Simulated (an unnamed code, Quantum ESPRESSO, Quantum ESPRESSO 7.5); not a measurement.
# Work function of W(100), 7 layers

Wanted: work functions and the surface dipole of W(100), 7 layers at several levels, with their cost.

Program: Quantum ESPRESSO 7.5. Level of theory: plane-wave DFT, PBE, GBRV ultrasoft pseudopotentials (geometry and cross-check by the unnamed code with PAW datasets; geometry under PBE). Results are calculated unless marked as measured.

**What experiment says.**

“Anisotropic work function of elemental crystals” (2019, arxiv:1902.07811) quotes from earlier work for W (clean (100) face, which reconstructs): work function (clean (100) face, which reconstructs) 4.65 eV.

### Step 1. Set-up

The cell holds 7 atoms: 7 W. Its edges and angles: a = 3.160 Å, b = 3.160 Å, c = 25.480 Å, α = 90.0°, β = 90.0°, γ = 90.0°. It derives from W. Vacuum lies along c.

Structure file:

```cif
data_structure
_symmetry_space_group_name_H-M 'P 1'
_symmetry_Int_Tables_number 1
_cell_length_a 3.1600
_cell_length_b 3.1600
_cell_length_c 25.4800
_cell_angle_alpha 90.000
_cell_angle_beta 90.000
_cell_angle_gamma 90.000
_cell_volume 254.43
loop_
_atom_site_label
_atom_site_type_symbol
_atom_site_fract_x
_atom_site_fract_y
_atom_site_fract_z
_atom_site_occupancy
W1 W 0.00000 0.00000 0.31397 1
W2 W 0.50000 0.50000 0.37598 1
W3 W 0.00000 0.00000 0.43799 1
W4 W 0.50000 0.50000 0.50000 1
W5 W 0.00000 0.00000 0.56201 1
W6 W 0.50000 0.50000 0.62402 1
W7 W 0.00000 0.00000 0.68603 1
```

### Step 2. Geometry from the unnamed code

A relaxation in the unnamed code fixes the structure of this slab for the runs on it.

input.yaml

```yaml
crystal:
  lattice:
    - [3.16, 0.0, 0.0]
    - [0.0, 3.16, 0.0]
    - [0.0, 0.0, 25.48]
  atoms:
    - { symbol: W, position: [0.0, 0.0, 0.3139717425] }
    - { symbol: W, position: [0.5, 0.5, 0.3759811617] }
    - { symbol: W, position: [0.0, 0.0, 0.4379905808] }
    - { symbol: W, position: [0.5, 0.5, 0.5] }
    - { symbol: W, position: [0.0, 0.0, 0.5620094192] }
    - { symbol: W, position: [0.5, 0.5, 0.6240188383] }
    - { symbol: W, position: [0.0, 0.0, 0.6860282575] }
kpoints:
  mp_grid: { grid: [8, 8, 1] }
hamiltonian:
  xc: pbe
scf:
  occupations: { method: fermi_dirac, width: 0.1 }
  convergence: { dr2_threshold: 1.0e-08 }
efield:
  axis: 3
  dipole_correction: true
  ramp_position: 0.97
  ramp_width: 0.04
relax:
  f_tol: 0.01
  constraints: [{ sites: [2, 3, 4] }]
output:
  write_potential: true
  write_density: true
  volumetric_format: npy
```

On the command line:

```sh
> dft run input.yaml --threads 4 --pin off --max-ram 8192MiB --backend cpu --events-out ev --progress --plain --runs-dir out
```

Numbers of over 12 decimals in the logs are rounded to 6 here.

The program printed:

```text
Engine: dft, aarch64-unknown-linux-gnu
Pseudopotentials: kind: paw
Pseudopotential: W, paw, valence charge 14, recommended cutoff 420 eV (normal), W.paw
Functional definition: PBE
  parameter kappa = 0.804
  parameter beta = 0.066725
  exchange = pbe_x(kappa = kappa, mu = beta*pi^2/3)
  correlation = pbe_c(beta = beta)
Crystal: 7 atoms, lattice volume = 254.433 Å³
Basis set: ecut = 420 eV, 5021 PW (Γ), exchange–correlation on 48×48×360 points (8 copies of the dense FFT grid, shifted against one another)
Bands: 59, of which v1, the nominal top of the filled ones, is band 49 counted from 1 (48 counted from 0)
Symmetry: 8 space group operations
k-points: 15 of 64
Non-local potential: W, projectors of the file, l = 0: 3, l = 1: 2, l = 2: 2, l = 3: 1
PAW form: soft (Blöchl's): semilocal exchange-correlation on the pseudo side does not see the compensation charge
PAW one-centre angular grid: W, 590 points (default); XC on 64 Gauss nodes
Initial density: superposition of atomic densities (neutral atoms: chi_scale 0, normalization atom), corrected by the library's trained network
Initial wavefunctions: pseudopotential atomic-orbital guess
Functional: x = pbe(κ = 0.804, μ = 0.219515), c = pbe(β = 0.066725)
SCF iter   1: F=—  HF=-72688.626295 eV  |F-HF|=—  |Δ(HF+E_count)|=         —  Δρ=5.62e-3  dr2=1.68e-1  ethr=1.77e-3  p=-0.000 e·Å  D=-3.40e-4 V/Å  ΔV_dip=0.01 eV  dr2_dipole=5.46e-4  V_vac-E_F(+/−)=4.33/4.32 eV  ⟨swp⟩=8.3  Hψ=4073  notcnv=0
efield: sawtooth ramp at fractional position 0.9700 (set: `efield.ramp_position`, or a place that a band, a saddle search or an elastic batch's reference lends), width 0.0400; the density the first Hamiltonian is built on has a dipole p = -0.000 e·Å; the dipole correction subtracts the counter field D = -3.40e-4 V/Å, which shifts the + side's vacuum level by +0.01 eV against the − side's; the planar-averaged density in the ramp window peaks in size at 4.2e-5 e/Å³
preconditioner: auto → LDOS  [metal: Δε(μ)=0.045 eV  Ē_g=4.515 eV  σ=0.100 eV  W_gap=0.11  n_scr=54 (ndim 8)  ℏωp=15.1 eV  f_vac=0.485  D(μ)=6.24/eV (n_scr^D=36)  β→1.0]
SCF iter   2: F=—  HF=-72688.617359 eV  |F-HF|=—  |Δ(HF+E_count)|=   8.94e-3  Δρ=4.41e-3  dr2=1.04e-1  ethr=1.72e-4  p=0.000 e·Å  D=1.51e-6 V/Å  ΔV_dip=-0.00 eV  dr2_dipole=5.11e-6  V_vac-E_F(+/−)=4.26/4.26 eV  ⟨swp⟩=2.7  Hψ=1648  notcnv=0
SCF iter   3: F=—  HF=-72688.606239 eV  |F-HF|=—  |Δ(HF+E_count)|=   1.11e-2  Δρ=1.40e-3  dr2=1.10e-2  ethr=1.06e-4  p=-0.000 e·Å  D=-2.16e-5 V/Å  ΔV_dip=0.00 eV  dr2_dipole=4.72e-7  V_vac-E_F(+/−)=4.27/4.27 eV  ⟨swp⟩=2.1  Hψ=1312  notcnv=0
SCF iter   4: F=—  HF=-72688.605575 eV  |F-HF|=—  |Δ(HF+E_count)|=   6.64e-4  Δρ=3.16e-4  dr2=3.81e-4  ethr=1.12e-5  p=-0.000 e·Å  D=-8.22e-6 V/Å  ΔV_dip=0.00 eV  dr2_dipole=3.52e-8  V_vac-E_F(+/−)=4.26/4.26 eV  ⟨swp⟩=2.2  Hψ=1189  notcnv=0
SCF iter   5: F=—  HF=-72688.605646 eV  |F-HF|=—  |Δ(HF+E_count)|=   7.08e-5  Δρ=1.09e-4  dr2=3.15e-5  ethr=3.89e-7  p=-0.000 e·Å  D=-2.08e-6 V/Å  ΔV_dip=0.00 eV  dr2_dipole=2.67e-9  V_vac-E_F(+/−)=4.26/4.26 eV  ⟨swp⟩=3.0  Hψ=1460  notcnv=0
SCF iter   6: F=—  HF=-72688.605661 eV  |F-HF|=—  |Δ(HF+E_count)|=   1.57e-5  Δρ=4.32e-5  dr2=1.31e-5  ethr=3.22e-8  p=-0.000 e·Å  D=-2.60e-8 V/Å  ΔV_dip=0.00 eV  dr2_dipole=6.47e-10  V_vac-E_F(+/−)=4.26/4.26 eV  ⟨swp⟩=2.7  Hψ=1632  notcnv=0
SCF iter   7: F=—  HF=-72688.605664 eV  |F-HF|=—  |Δ(HF+E_count)|=   2.16e-6  Δρ=9.79e-6  dr2=3.26e-7  ethr=1.34e-8  p=0.000 e·Å  D=6.88e-7 V/Å  ΔV_dip=-0.00 eV  dr2_dipole=7.86e-10  V_vac-E_F(+/−)=4.26/4.26 eV  ⟨swp⟩=2.5  Hψ=1505  notcnv=0
SCF iter   8: F=—  HF=-72688.605775 eV  |F-HF|=—  |Δ(HF+E_count)|=   1.12e-4  Δρ=4.36e-6  dr2=1.30e-7  ethr=3.33e-10  p=0.000 e·Å  D=1.36e-6 V/Å  ΔV_dip=-0.00 eV  dr2_dipole=6.74e-13  V_vac-E_F(+/−)=4.26/4.26 eV  ⟨swp⟩=3.3  Hψ=1881  notcnv=0
SCF iter   9: F=-72688.605775 eV  HF=-72688.605775 eV  |F-HF|=3.22e-9  |Δ(HF+E_count)|=   4.03e-8  Δρ=1.16e-6  dr2=8.67e-9  ethr=1.02e-11  p=0.000 e·Å  D=1.49e-6 V/Å  ΔV_dip=-0.00 eV  dr2_dipole=8.54e-12  V_vac-E_F(+/−)=4.26/4.26 eV  ⟨swp⟩=9.7  Hψ=7393  notcnv=0
SCF 1 converged in 9 iterations: F = -72688.605775 eV  dr2 = 8.67e-9
  greatest PAW one-centre occupation: 1.000 electrons in one spin orbital (limit 2), on the W atom at site 0 (counted from 0), in its partial waves of l = 0
relax step   1: F+E_penalty+E_count = -72688.60577519 eV  Δ(F+E_penalty+E_count) = +0.000e0 eV  max|allowed force component| = 1.696e0 eV/Å  Δτ_max = 0.0000 Å  (9 SCF iters, accepted)
Initial density: handed on by an earlier stage of this run
Initial wavefunctions: those handed on with the density
iter 1 solved again at ethr=2.18e-3 eV; its pass at ethr=3.10e-3 eV (dr2=2.14e0 eV) is discarded
SCF iter   1: F=—  HF=-72688.556856 eV  |F-HF|=—  |Δ(HF+E_count)|=         —  Δρ=1.67e-2  dr2=2.17e0  ethr=2.18e-3  p=0.000 e·Å  D=2.59e-6 V/Å  ΔV_dip=-0.00 eV  dr2_dipole=5.09e-10  V_vac-E_F(+/−)=4.37/4.37 eV  ⟨swp⟩=1.1  Hψ=3746  notcnv=0
efield: sawtooth ramp at fractional position 0.9700 (set: `efield.ramp_position`, or a place that a band, a saddle search or an elastic batch's reference lends), width 0.0400; the density the first Hamiltonian is built on has a dipole p = 0.000 e·Å; the dipole correction subtracts the counter field D = 2.59e-6 V/Å, which shifts the + side's vacuum level by -0.00 eV against the − side's; the planar-averaged density in the ramp window peaks in size at 2.4e-6 e/Å³
preconditioner: auto → LDOS  [metal: Δε(μ)=0.051 eV  Ē_g=4.773 eV  σ=0.100 eV  W_gap=0.13  n_scr=54 (ndim 8)  ℏωp=15.1 eV  f_vac=0.502  D(μ)=5.99/eV (n_scr^D=36)  β→1.0]
SCF iter   2: F=—  HF=-72688.423017 eV  |F-HF|=—  |Δ(HF+E_count)|=   1.34e-1  Δρ=6.46e-3  dr2=3.95e-1  ethr=2.18e-3  p=0.000 e·Å  D=2.68e-4 V/Å  ΔV_dip=-0.01 eV  dr2_dipole=7.21e-4  V_vac-E_F(+/−)=4.00/4.01 eV  ⟨swp⟩=3.1  Hψ=1627  notcnv=0
SCF iter   3: F=—  HF=-72688.384144 eV  |F-HF|=—  |Δ(HF+E_count)|=   3.89e-2  Δρ=2.49e-3  dr2=4.83e-2  ethr=4.03e-4  p=0.000 e·Å  D=7.21e-5 V/Å  ΔV_dip=-0.00 eV  dr2_dipole=3.18e-5  V_vac-E_F(+/−)=4.19/4.20 eV  ⟨swp⟩=3.0  Hψ=1563  notcnv=0
SCF iter   4: F=—  HF=-72688.377684 eV  |F-HF|=—  |Δ(HF+E_count)|=   6.46e-3  Δρ=5.04e-4  dr2=2.09e-3  ethr=4.93e-5  p=0.000 e·Å  D=3.46e-5 V/Å  ΔV_dip=-0.00 eV  dr2_dipole=1.52e-6  V_vac-E_F(+/−)=4.16/4.16 eV  ⟨swp⟩=2.9  Hψ=1463  notcnv=0
SCF iter   5: F=—  HF=-72688.377644 eV  |F-HF|=—  |Δ(HF+E_count)|=   4.03e-5  Δρ=1.95e-4  dr2=1.71e-4  ethr=2.13e-6  p=0.000 e·Å  D=1.05e-5 V/Å  ΔV_dip=-0.00 eV  dr2_dipole=2.30e-8  V_vac-E_F(+/−)=4.15/4.15 eV  ⟨swp⟩=2.6  Hψ=1398  notcnv=0
[...]
SCF iter   8: F=—  HF=-72688.843152 eV  |F-HF|=—  |Δ(HF+E_count)|=   5.34e-7  Δρ=5.31e-6  dr2=1.03e-7  ethr=2.96e-9  p=0.000 e·Å  D=7.60e-7 V/Å  ΔV_dip=-0.00 eV  dr2_dipole=3.29e-9  V_vac-E_F(+/−)=4.13/4.13 eV  ⟨swp⟩=2.2  Hψ=1290  notcnv=0
SCF iter   9: F=—  HF=-72688.843152 eV  |F-HF|=—  |Δ(HF+E_count)|=   1.63e-7  Δρ=1.46e-6  dr2=1.29e-8  ethr=1.05e-10  p=0.000 e·Å  D=8.46e-7 V/Å  ΔV_dip=-0.00 eV  dr2_dipole=3.07e-11  V_vac-E_F(+/−)=4.13/4.13 eV  ⟨swp⟩=2.9  Hψ=1622  notcnv=0
SCF iter  10: F=-72688.843152 eV  HF=-72688.843152 eV  |F-HF|=8.73e-11  |Δ(HF+E_count)|=   6.46e-9  Δρ=4.30e-7  dr2=1.52e-9  ethr=1.02e-11  p=0.000 e·Å  D=9.02e-7 V/Å  ΔV_dip=-0.00 eV  dr2_dipole=4.86e-13  V_vac-E_F(+/−)=4.13/4.13 eV  ⟨swp⟩=10.9  Hψ=6327  notcnv=0
SCF 3 converged in 10 iterations: F = -72688.843152 eV  dr2 = 1.52e-9
  greatest PAW one-centre occupation: 1.000 electrons in one spin orbital (limit 2), on the W atom at site 1 (counted from 0), in its partial waves of l = 0
relax step   3: F+E_penalty+E_count = -72688.84315244 eV  Δ(F+E_penalty+E_count) = -2.374e-1 eV  max|allowed force component| = 1.949e-1 eV/Å  Δτ_max = 0.0959 Å  (10 SCF iters, accepted)
SCF iter   1: F=—  HF=-72688.845879 eV  |F-HF|=—  |Δ(HF+E_count)|=         —  Δρ=8.11e-4  dr2=7.45e-3  ethr=2.94e-5  p=0.000 e·Å  D=7.39e-7 V/Å  ΔV_dip=-0.00 eV  dr2_dipole=9.21e-11  V_vac-E_F(+/−)=4.13/4.13 eV  ⟨swp⟩=2.3  Hψ=1531  notcnv=0
efield: sawtooth ramp at fractional position 0.9700 (set: `efield.ramp_position`, or a place that a band, a saddle search or an elastic batch's reference lends), width 0.0400; the density the first Hamiltonian is built on has a dipole p = 0.000 e·Å; the dipole correction subtracts the counter field D = 7.39e-7 V/Å, which shifts the + side's vacuum level by -0.00 eV against the − side's; the planar-averaged density in the ramp window peaks in size at 1.1e-6 e/Å³
preconditioner: auto → LDOS  [metal: Δε(μ)=0.036 eV  Ē_g=4.611 eV  σ=0.100 eV  W_gap=0.09  n_scr=54 (ndim 8)  ℏωp=15.1 eV  f_vac=0.492  D(μ)=5.79/eV (n_scr^D=28)  β→1.0]
SCF iter   2: F=—  HF=-72688.845492 eV  |F-HF|=—  |Δ(HF+E_count)|=   3.87e-4  Δρ=2.89e-4  dr2=5.65e-4  ethr=7.60e-6  p=-0.000 e·Å  D=-1.20e-5 V/Å  ΔV_dip=0.00 eV  dr2_dipole=2.25e-6  V_vac-E_F(+/−)=4.14/4.14 eV  ⟨swp⟩=2.0  Hψ=1204  notcnv=0
SCF iter   3: F=—  HF=-72688.845456 eV  |F-HF|=—  |Δ(HF+E_count)|=   3.60e-5  Δρ=1.63e-4  dr2=2.07e-4  ethr=5.77e-7  p=-0.000 e·Å  D=-3.40e-6 V/Å  ΔV_dip=0.00 eV  dr2_dipole=1.24e-7  V_vac-E_F(+/−)=4.13/4.13 eV  ⟨swp⟩=3.3  Hψ=1715  notcnv=0
SCF iter   4: F=—  HF=-72688.845427 eV  |F-HF|=—  |Δ(HF+E_count)|=   2.90e-5  Δρ=3.53e-5  dr2=1.07e-5  ethr=2.11e-7  p=-0.000 e·Å  D=-2.05e-6 V/Å  ΔV_dip=0.00 eV  dr2_dipole=5.00e-8  V_vac-E_F(+/−)=4.14/4.14 eV  ⟨swp⟩=2.1  Hψ=1193  notcnv=0
SCF iter   5: F=—  HF=-72688.845389 eV  |F-HF|=—  |Δ(HF+E_count)|=   3.71e-5  Δρ=1.46e-5  dr2=9.55e-7  ethr=1.09e-8  p=-0.000 e·Å  D=-9.98e-7 V/Å  ΔV_dip=0.00 eV  dr2_dipole=1.49e-8  V_vac-E_F(+/−)=4.14/4.14 eV  ⟨swp⟩=2.6  Hψ=1440  notcnv=0
SCF iter   6: F=—  HF=-72688.845491 eV  |F-HF|=—  |Δ(HF+E_count)|=   1.01e-4  Δρ=4.36e-6  dr2=1.18e-7  ethr=9.75e-10  p=0.000 e·Å  D=4.20e-7 V/Å  ΔV_dip=-0.00 eV  dr2_dipole=3.40e-12  V_vac-E_F(+/−)=4.14/4.14 eV  ⟨swp⟩=2.5  Hψ=1233  notcnv=0
SCF iter   7: F=—  HF=-72688.845491 eV  |F-HF|=—  |Δ(HF+E_count)|=   7.78e-8  Δρ=1.43e-6  dr2=1.06e-8  ethr=1.20e-10  p=0.000 e·Å  D=8.14e-7 V/Å  ΔV_dip=-0.00 eV  dr2_dipole=1.06e-10  V_vac-E_F(+/−)=4.14/4.14 eV  ⟨swp⟩=2.3  Hψ=1241  notcnv=0
SCF iter   8: F=-72688.845491 eV  HF=-72688.845491 eV  |F-HF|=3.49e-10  |Δ(HF+E_count)|=   4.77e-9  Δρ=5.11e-7  dr2=1.15e-9  ethr=1.02e-11  p=0.000 e·Å  D=8.50e-7 V/Å  ΔV_dip=-0.00 eV  dr2_dipole=2.08e-11  V_vac-E_F(+/−)=4.14/4.14 eV  ⟨swp⟩=11.1  Hψ=6373  notcnv=0
SCF 4 converged in 8 iterations: F = -72688.845491 eV  dr2 = 1.15e-9
  greatest PAW one-centre occupation: 1.000 electrons in one spin orbital (limit 2), on the W atom at site 5 (counted from 0), in its partial waves of l = 0
relax step   4: F+E_penalty+E_count = -72688.84549074 eV  Δ(F+E_penalty+E_count) = -2.338e-3 eV  max|allowed force component| = 9.664e-3 eV/Å  Δτ_max = 0.0084 Å  (8 SCF iters, accepted)
NSCF: frozen V_eff on 15 k-points
the band table was solved once a step of the walk had ended and its energy, with any forces and stress, was formed, with the checks that follow a solve (3972 applications of the Hamiltonian). They found nothing against the state; the energy, forces and stress were not computed again (output.eigenvalues in the input reference)
WARN: The output density's exchange-correlation potential varies sharply where the density is thin. Do not read a vacuum level from v_tot or v_xc, or from such a field of the output density. On a cell that repeats whose density bears no net charge and no dipole along the vacuum's axis use v_es (v_loc + v_h of the components); under efield.dipole_correction with no amplitude use v_es + v_field, which holds any externa [...]
SCF converged after 8 iterations
Free energy (F): -72688.845491 eV
Harris-Foulkes:  -72688.845491 eV  (|F-HF|=3.49e-10)
Internal energy: -72688.654360 eV  (E = F + TS)
E sigma→0 (E₀):  -72688.749925 eV
Entropy (-TS):   -0.191131 eV (-27.304 meV/atom)
Fermi energy:    7.563413 eV
Dipole field:    D = -0.000005 V/Å  (p = -0.000006 e·Å, saw-weighted, corrected)
Work function:   Φ+ = 4.1384 eV   Φ− = 4.1383 eV
Levels:          The Fermi level and band energies are counted from a zero that moves with the ramp; work functions are not
--- Per-component energies (eV) ---
  E_band       = -2018.880806
  E_kinetic    = 3143.631010
  E_local      = -124327.980960  (includes V_loc(G=0)·N_el)
  E_nonlocal   = 9.451023
  E_hartree    = 60847.861330
  E_xc         = -1862.984645
  E_vxc        = -1664.183401  (∫ρ·V_xc dr)
  E_paw        = -59938.275534  (= ΣΔE_a)
  E_vpaw       = -875.521892  (= ΣTr[D̂ρ^β])
  E_aug_tail   = -0.000401  (compensation charges beyond the density's cutoff)
  E_efield     = 0.000000  (sawtooth field / dipole correction)
  E_vefield    = 0.000114  (∫n·V_field dr)
  E_ewald      = 49439.643816
  E_smearing   = -0.191131  (= −TS)
  E_closure    = -0.000000  (closes the sum)
  Σ components = -72688.845491   (vs F -72688.845491, Δ=0.00e0)
--- Forces (eV/Å), atoms counted from 1 ---
  atom   1  W      0.00000000     0.00000000     0.00035548
  atom   2  W     -0.00000000     0.00000000    -0.00966223
  atom   3  W     -0.00000000     0.00000000    -0.12200044
  atom   4  W      0.00000000    -0.00000000     0.00000090
  atom   5  W      0.00000000    -0.00000000     0.12200115
  atom   6  W      0.00000000    -0.00000000     0.00966411
  atom   7  W     -0.00000000     0.00000000    -0.00035566
  max |Σ_I F_I| component: 3.30e-6 eV/Å
--- Band table (eV; the first three rows and the last of 15) ---
  k-point 0: bands = [... 45 lower, 7.0090, 7.0090, 7.0261, 7.2785, 7.3257, 7.5594, 7.5594, 7.8370, ... 6 higher]
  k-point 1: bands = [... 45 lower, 6.9443, 6.9997, 7.2389, 7.2752, 7.6005, 7.6744, 8.2239, 8.2477, ... 6 higher]
  k-point 2: bands = [... 45 lower, 6.6616, 6.7333, 6.8381, 7.0805, 8.0557, 8.3361, 8.3404, 8.4019, ... 6 higher]
  k-point 14: bands = [... 45 lower, 7.2863, 7.2863, 9.4847, 9.5145, 9.5370, 9.5370, 9.7896, 9.7896, ... 6 higher]
--- Relaxed structure (4 steps of the walk, 3 accepted, 0 SCFs on fresh bases) ---
  F+E_penalty+E_count = -72688.84549074 eV   max|allowed force component| = 9.664e-3 eV/Å
  atoms:
    - { symbol: W, position: [5.575171044097688e-18, 0, 0.317530] }
    - { symbol: W, position: [0.500000, 0.500000, 0.373760] }
    - { symbol: W, position: [0.0, 0.0, 0.437991] }
    - { symbol: W, position: [0.500000, 0.500000, 0.5] }
    - { symbol: W, position: [0.0, 0.0, 0.5620094192] }
    - { symbol: W, position: [0.500000, 0.500000, 0.626240] }
    - { symbol: W, position: [-5.575164007367285e-18, 0, 0.682470] }
```

Run time: 23 s. Hardware: 4 threads of Arm Neoverse V2, shared host; peak memory 0.65 GiB.

Relaxation path:

| step | energy less that of the first step (eV) | largest force component (eV/Å) |
| --- | --- | --- |
| 1 | 0.0000 | 1.6957 |
| 2 | 0.2280 | 2.5972 |
| 3 | -0.2374 | 0.1949 |
| 4 | -0.2397 | 0.0097 |

Relaxation step 2 was tried and not accepted.

The atoms that moved most (Å):

| atom | dx | dy | dz | length |
| --- | --- | --- | --- | --- |
| W1 | 0.000 | 0.000 | 0.091 | 0.091 |
| W7 | 0.000 | 0.000 | -0.091 | 0.091 |
| W6 | 0.000 | 0.000 | 0.057 | 0.057 |
| W2 | 0.000 | 0.000 | -0.057 | 0.057 |

The relaxation lowers the energy by 34 meV an atom. Held were the atoms numbered 3, 4 and 5; the forces quoted are those on the free ones.

This step gave:

- free energy: -72688.8455 eV
- energy at zero smearing: -72688.7499 eV
- smearing term TS: 0.1911 eV
- Fermi energy: 7.563 eV
- symmetry operations: 8
- work function of the upper face: 4.138 eV
- work function of the lower face: 4.138 eV
- dipole along the normal: -6.45e-6 e·Å

[end of part 1 of 6]

[Logs are printed without paths, hosts, clocks, repeated set-up lines and the standing remarks that a program may print on its own settings, such as how far it seeks lower states.]

[Hosts, paths, dates, database ids (printed as entryN), source tags and the programs' standing remarks are cut or masked in the printed files.]

[Maps of the electrostatic potential energy from the unnamed code leave out the sawtooth potential of an applied field or a dipole correction, so their vacuum need not be flat; planar profiles and work functions include it.]
